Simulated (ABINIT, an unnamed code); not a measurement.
# KF (Carobbiite): G0W0 on several meshes in ABINIT, part 2 of 2

How does the mesh move the gap of KF (Carobbiite)?

ABINIT 10.8.3.22 (patched build); LDA and many-body steps on it, plane waves. Known limits of the many-body steps: not at the basis limit; coarse k mesh.

So far. Step 4 (4×4×4): The gap on the mesh goes from 5.82 eV to 9.83 eV, a correction of +4.01 eV. Step 5 (Empty states on the mesh, 6×6×6 mesh, 47 bands): On this mesh the gap is 5.822 eV.

### Step 6. Screening, 6×6×6 mesh, 43 bands, screening to 114.3 eV

This step: RPA screening on LDA, plane waves, norm-conserving pseudopotentials.

run.abi reads:

```
acell 3*1.0 Angstrom
rprim 
  -0.000000000000 2.671850000000 2.671850000000
  2.671850000000 -0.000000000000 2.671850000000
  2.671850000000 2.671850000000 0.000000000000
ntypat 2
znucl 19 9
natom 2
typat 1 2
xred 
  0.000000000000 0.000000000000 0.000000000000
  0.500000000000 0.500000000000 0.500000000000
pp_dirpath "pseudos"
pseudos "K.upf, F.upf"
ecut 36
ngkpt 6 6 6
nshiftk 1
shiftk 0 0 0
kptopt 1
chksymbreak 0
istwfk *1
occopt 1
irdwfk 1
optdriver 3
nband 43
ecuteps 4.2
inclvkb 2
awtr 1
symchi 1
indata_prefix "in"
outdata_prefix "out"
tmpdata_prefix "tmp"
```

Launch:

```
$ abinit run.abi > log
```

Numbers of over 12 decimals in the logs are rounded to 6 here.

What it wrote:

```text
.Version 10.8.3.22 of ABINIT. v10.8.2 released Aug 2026.

 Symmetries : space group Fm -3 m (#225); Bravais cF (face-center cubic)
[... echo of the input left out ...]
== DATASET  1 ==================================================================
-   mpi_nproc: 1, omp_nthreads: -1 (-1 if OMP is not activated)

--- !DatasetInfo
iteration_state: {dtset: 1, }
dimensions: {natom: 2, nkpt: 16, mband: 43, nsppol: 1, nspinor: 1, nspden: 1, mpw: 2685, }
cutoff_energies: {ecut:  36.0, pawecutdg:  -1.0, }
electrons: {nelect:   1.60000000E+01, charge:   0.00000000E+00, occopt:   1.00000000E+00, tsmear:   1.00000000E-02, }

 SCREENING: Calculation of the susceptibility and dielectric matrices

 Based on a program developped by R.W. Godby, V. Olevano, G. Onida, and L. Reining.
 Incorporated in ABINIT by V. Olevano, G.-M. Rignanese, and M. Torrent.
.Using double precision arithmetic ; gwpc =  8

[... cell and pseudopotentials left out ...]
--------------------------------------------------------------------------------

 ==== K-mesh for the wavefunctions ====
 Number of points in the irreducible wedge :    16
[... list of points left out ...]
 Together with 48 symmetry operations and time-reversal symmetry
 yields   216 points in the full Brillouin Zone.

 ==== Q-mesh for the screening function ====
 Number of points in the irreducible wedge :    16
[... list of points left out ...]
 Together with 48 symmetry operations and time-reversal symmetry
 yields   216 points in the full Brillouin Zone.

 setmesh: FFT mesh size selected  =    25x   25x   25
          total number of points  =        15625

 vcoul_init : cutoff-mode = AUXILIARY_FUNCTION
 q-points for optical limit:   1
     1)      0.000010    0.000020    0.000030

- screening: taking advantage of time-reversal symmetry
- Maximum band index for partially occupied states nbvw = 8
- Remaining bands to be divided among processors   nbcw = 35
- Number of bands treated by each node ~35

 Number of electrons calculated from density =   16.0000; Expected =   16.0000
 average of density, n =  0.062152
 r_s =    1.5661
 omega_plasma =   24.0483 [eV]

 calculating chi0 at frequencies [eV] :
  1    0.000000E+00    0.000000E+00
  2    0.000000E+00    2.404829E+01

--------------------------------------------------------------------------------
  q-point number  1        q = ( 0.000000, 0.000000, 0.000000) [r.l.u.]
--------------------------------------------------------------------------------
[... chi0 elements left out ...]
 For q-point:  0.000010 0.000020 0.000030
  dielectric constant =   1.9486
  dielectric constant without local fields =   2.1508

  Average fulfillment of the sum rule on Im[epsilon] for q-point    1 :     43.02  [%]
[... wings left out ...]
  q-point number  2        q = ( 0.166667, 0.000000, 0.000000) [r.l.u.]
--------------------------------------------------------------------------------
[... chi0 elements left out ...]
  Average fulfillment of the sum rule on Im[epsilon] for q-point    2 :     62.77  [%]

 [... 14 further q-points ...]
```

This step gave:

```yaml
eps_infinity_with_local_fields_on_this_mesh_along_the_program_s_q_direction: 1.949
the_same_without_local_fields: 2.151
plasma_frequency: 24.05 eV
plane_waves_in_the_screening_matrix: 113
```

### Step 7. 6×6×6

This step: G0W0 on LDA, plane waves, norm-conserving pseudopotentials.

run.abi, as its differences from that of step 6:

```diff
@@ -23,8 +23,15 @@
 irdwfk 1
-optdriver 3
+optdriver 4
 nband 43
+gwcalctyp 0
+ecutsigx 36
+symsigma 1
+nkptgw 1
+kptgw 
+  0.0000000000 0.0000000000 0.0000000000
+bdgw 
+  6 12
 ecuteps 4.2
-inclvkb 2
-awtr 1
-symchi 1
+irdscr 1
+ppmodel 1
 indata_prefix "in"
```

Launch:

```
$ abinit run.abi > log
```

What it wrote:

```text
.Version 10.8.3.22 of ABINIT. v10.8.2 released Aug 2026.

 Symmetries : space group Fm -3 m (#225); Bravais cF (face-center cubic)
[... echo of the input left out ...]
== DATASET  1 ==================================================================
-   mpi_nproc: 1, omp_nthreads: -1 (-1 if OMP is not activated)

--- !DatasetInfo
iteration_state: {dtset: 1, }
dimensions: {natom: 2, nkpt: 16, mband: 43, nsppol: 1, nspinor: 1, nspden: 1, mpw: 2685, }
cutoff_energies: {ecut:  36.0, pawecutdg:  -1.0, }
electrons: {nelect:   1.60000000E+01, charge:   0.00000000E+00, occopt:   1.00000000E+00, tsmear:   1.00000000E-02, }

 SIGMA: Calculation of the GW corrections

 Based on a program developped by R.W. Godby, V. Olevano, G. Onida, and L. Reining.
 Incorporated in ABINIT by V. Olevano, G.-M. Rignanese, and M. Torrent.
.Using double precision arithmetic ; gwpc =  8

[... cell and pseudopotentials left out ...]
--------------------------------------------------------------------------------

 ==== K-mesh for the wavefunctions ====
 Number of points in the irreducible wedge :    16
[... list of points left out ...]
 Together with 48 symmetry operations and time-reversal symmetry
 yields   216 points in the full Brillouin Zone.

 ==== Q-mesh for screening function ====
 Number of points in the irreducible wedge :    16
[... list of points left out ...]
 Together with 48 symmetry operations and time-reversal symmetry
 yields   216 points in the full Brillouin Zone.

 vcoul_init : cutoff-mode = AUXILIARY_FUNCTION
 q-points for optical limit:   1
     1)      0.000010    0.000020    0.000030
 setmesh: FFT mesh size selected  =    40x   40x   40
          total number of points  =        64000

 Number of electrons calculated from density =   16.0000; Expected =   16.0000
[...]
number of q-points in BZ                          216
 number of frequencies for dSigma/dE                 9
 frequency step for dSigma/dE [eV]                0.25
 number of omega for Sigma on real axis              0
 max omega for Sigma on real axis  [eV]           0.00
 zcut for avoiding poles [eV]                     0.10

 EPSILON^-1 parameters (SCR file):
 dimension of the eps^-1 matrix on file            113
 dimension of the eps^-1 matrix used               113
 number of plane-waves for wavefunctions          2685
 number of bands                                    43
 number of q-points in IBZ                          16
 number of frequencies                               2
 number of real frequencies                          1
 number of imag frequencies                          1

 matrix elements of self-energy operator (all in [eV])

 Perturbative Calculation

--- !SelfEnergy_ee
iteration_state: {dtset: 1, }
kpoint     : [   0.000,    0.000,    0.000, ]
spin       : 1
KS_gap     :    5.821
QP_gap     :    9.849
Delta_QP_KS:    4.027
data: !SigmaeeData |
     Band     E0 <VxcDFT>   SigX SigC(E0)      Z dSigC/dE  Sig(E)    E-E0       E
        6  -0.305 -21.597 -29.443   5.053   0.808  -0.238 -23.854  -2.257  -2.562
        7  -0.305 -21.597 -29.443   5.053   0.808  -0.238 -23.854  -2.257  -2.562
        8  -0.305 -21.597 -29.443   5.053   0.808  -0.238 -23.854  -2.257  -2.562
        9   5.516  -8.806  -4.158  -2.673   0.896  -0.116  -7.036   1.770   7.286
       10  10.239 -11.047  -4.844  -2.737   0.890  -0.123  -7.962   3.085  13.324
       11  10.239 -11.047  -4.844  -2.737   0.890  -0.123  -7.962   3.085  13.324
       12  10.239 -11.047  -4.844  -2.737   0.890  -0.123  -7.962   3.085  13.324

== END DATASET(S) ==============================================================
================================================================================

 -outvars: echo values of variables after computation  --------
           etotal      0.0000000000E+00
            nband          43
             nkpt          16
          spgroup         225
 [... the other variables as echoed above ...]

 Calculation completed.
```

This step gave:

- G0W0 gap on the points computed: 9.848 eV
- starting gap on the mesh: 5.822 eV
- k of the valence top: 0, 0, 0
- k of the conduction bottom: 0, 0, 0
- Z at the valence top: 0.808
- Z at the conduction bottom: 0.896
- least direct G0W0 gap on the computed points: 9.848 eV

Against G0W0 in ABINIT (4×4×4 mesh, 43 bands, screening to 114.3 eV, Godby-Needs plasmon pole), the gap moves by +0.019 eV.

### Step 8. The runs together

| run | mesh | bands | screening cutoff (eV) | DFT gap (eV) | gap on the mesh (eV) | direct (eV) | ε∞ used |
| --- | --- | --- | --- | --- | --- | --- | --- |
| 4×4×4 | 4×4×4 | 43 | 114.3 | 5.822 | 9.829 | 9.829 | 1.95 |
| 6×6×6 | 6×6×6 | 43 | 114.3 | 5.822 | 9.848 | 9.848 | 1.95 |

### Step 9. What came out

```
4×4×4        : 9.829 eV
6×6×6        : 9.848 eV
known limits : not at the basis limit; coarse k mesh
```

What this shows: 6×6×6: +0.019 eV against 4×4×4. Bands and cutoff are finite, so the gap is not at the basis limit. The miss can reach some tenths of an eV and take either sign; the mesh is an error of its own. In the G0W0 runs levels were corrected at 1 k point alone, so a gap called «on the mesh» is the least over those, and an edge elsewhere would be missed. The 4×4×4 mesh is coarse for this cell, which bears on the long-range parts of exchange and screening.

[Paths, hosts, dates, memory and timing lines, banners, echoed tables and standing remarks are left out of the program output.]

[Logs are printed without paths, hosts, clocks, repeated set-up lines and the standing remarks that a program may print on its own settings, such as how far it seeks lower states.]

[Runs of the session that timed out or met a known fault of the program may be left out.]

[Hosts, paths, dates, database ids (printed as entryN), source tags and the programs' standing remarks are cut or masked in the printed files.]

[G0W0 gaps are taken among the corrected bands and points alone; a level outside them can change the order at an edge.]

[Where the unnamed code stands beside ABINIT at settings called matched, ABINIT's density can come from a denser mesh and the files from another edition; pairs whose starting gaps differed by over 0.03 eV were left out, so agreement reads better than it is.]
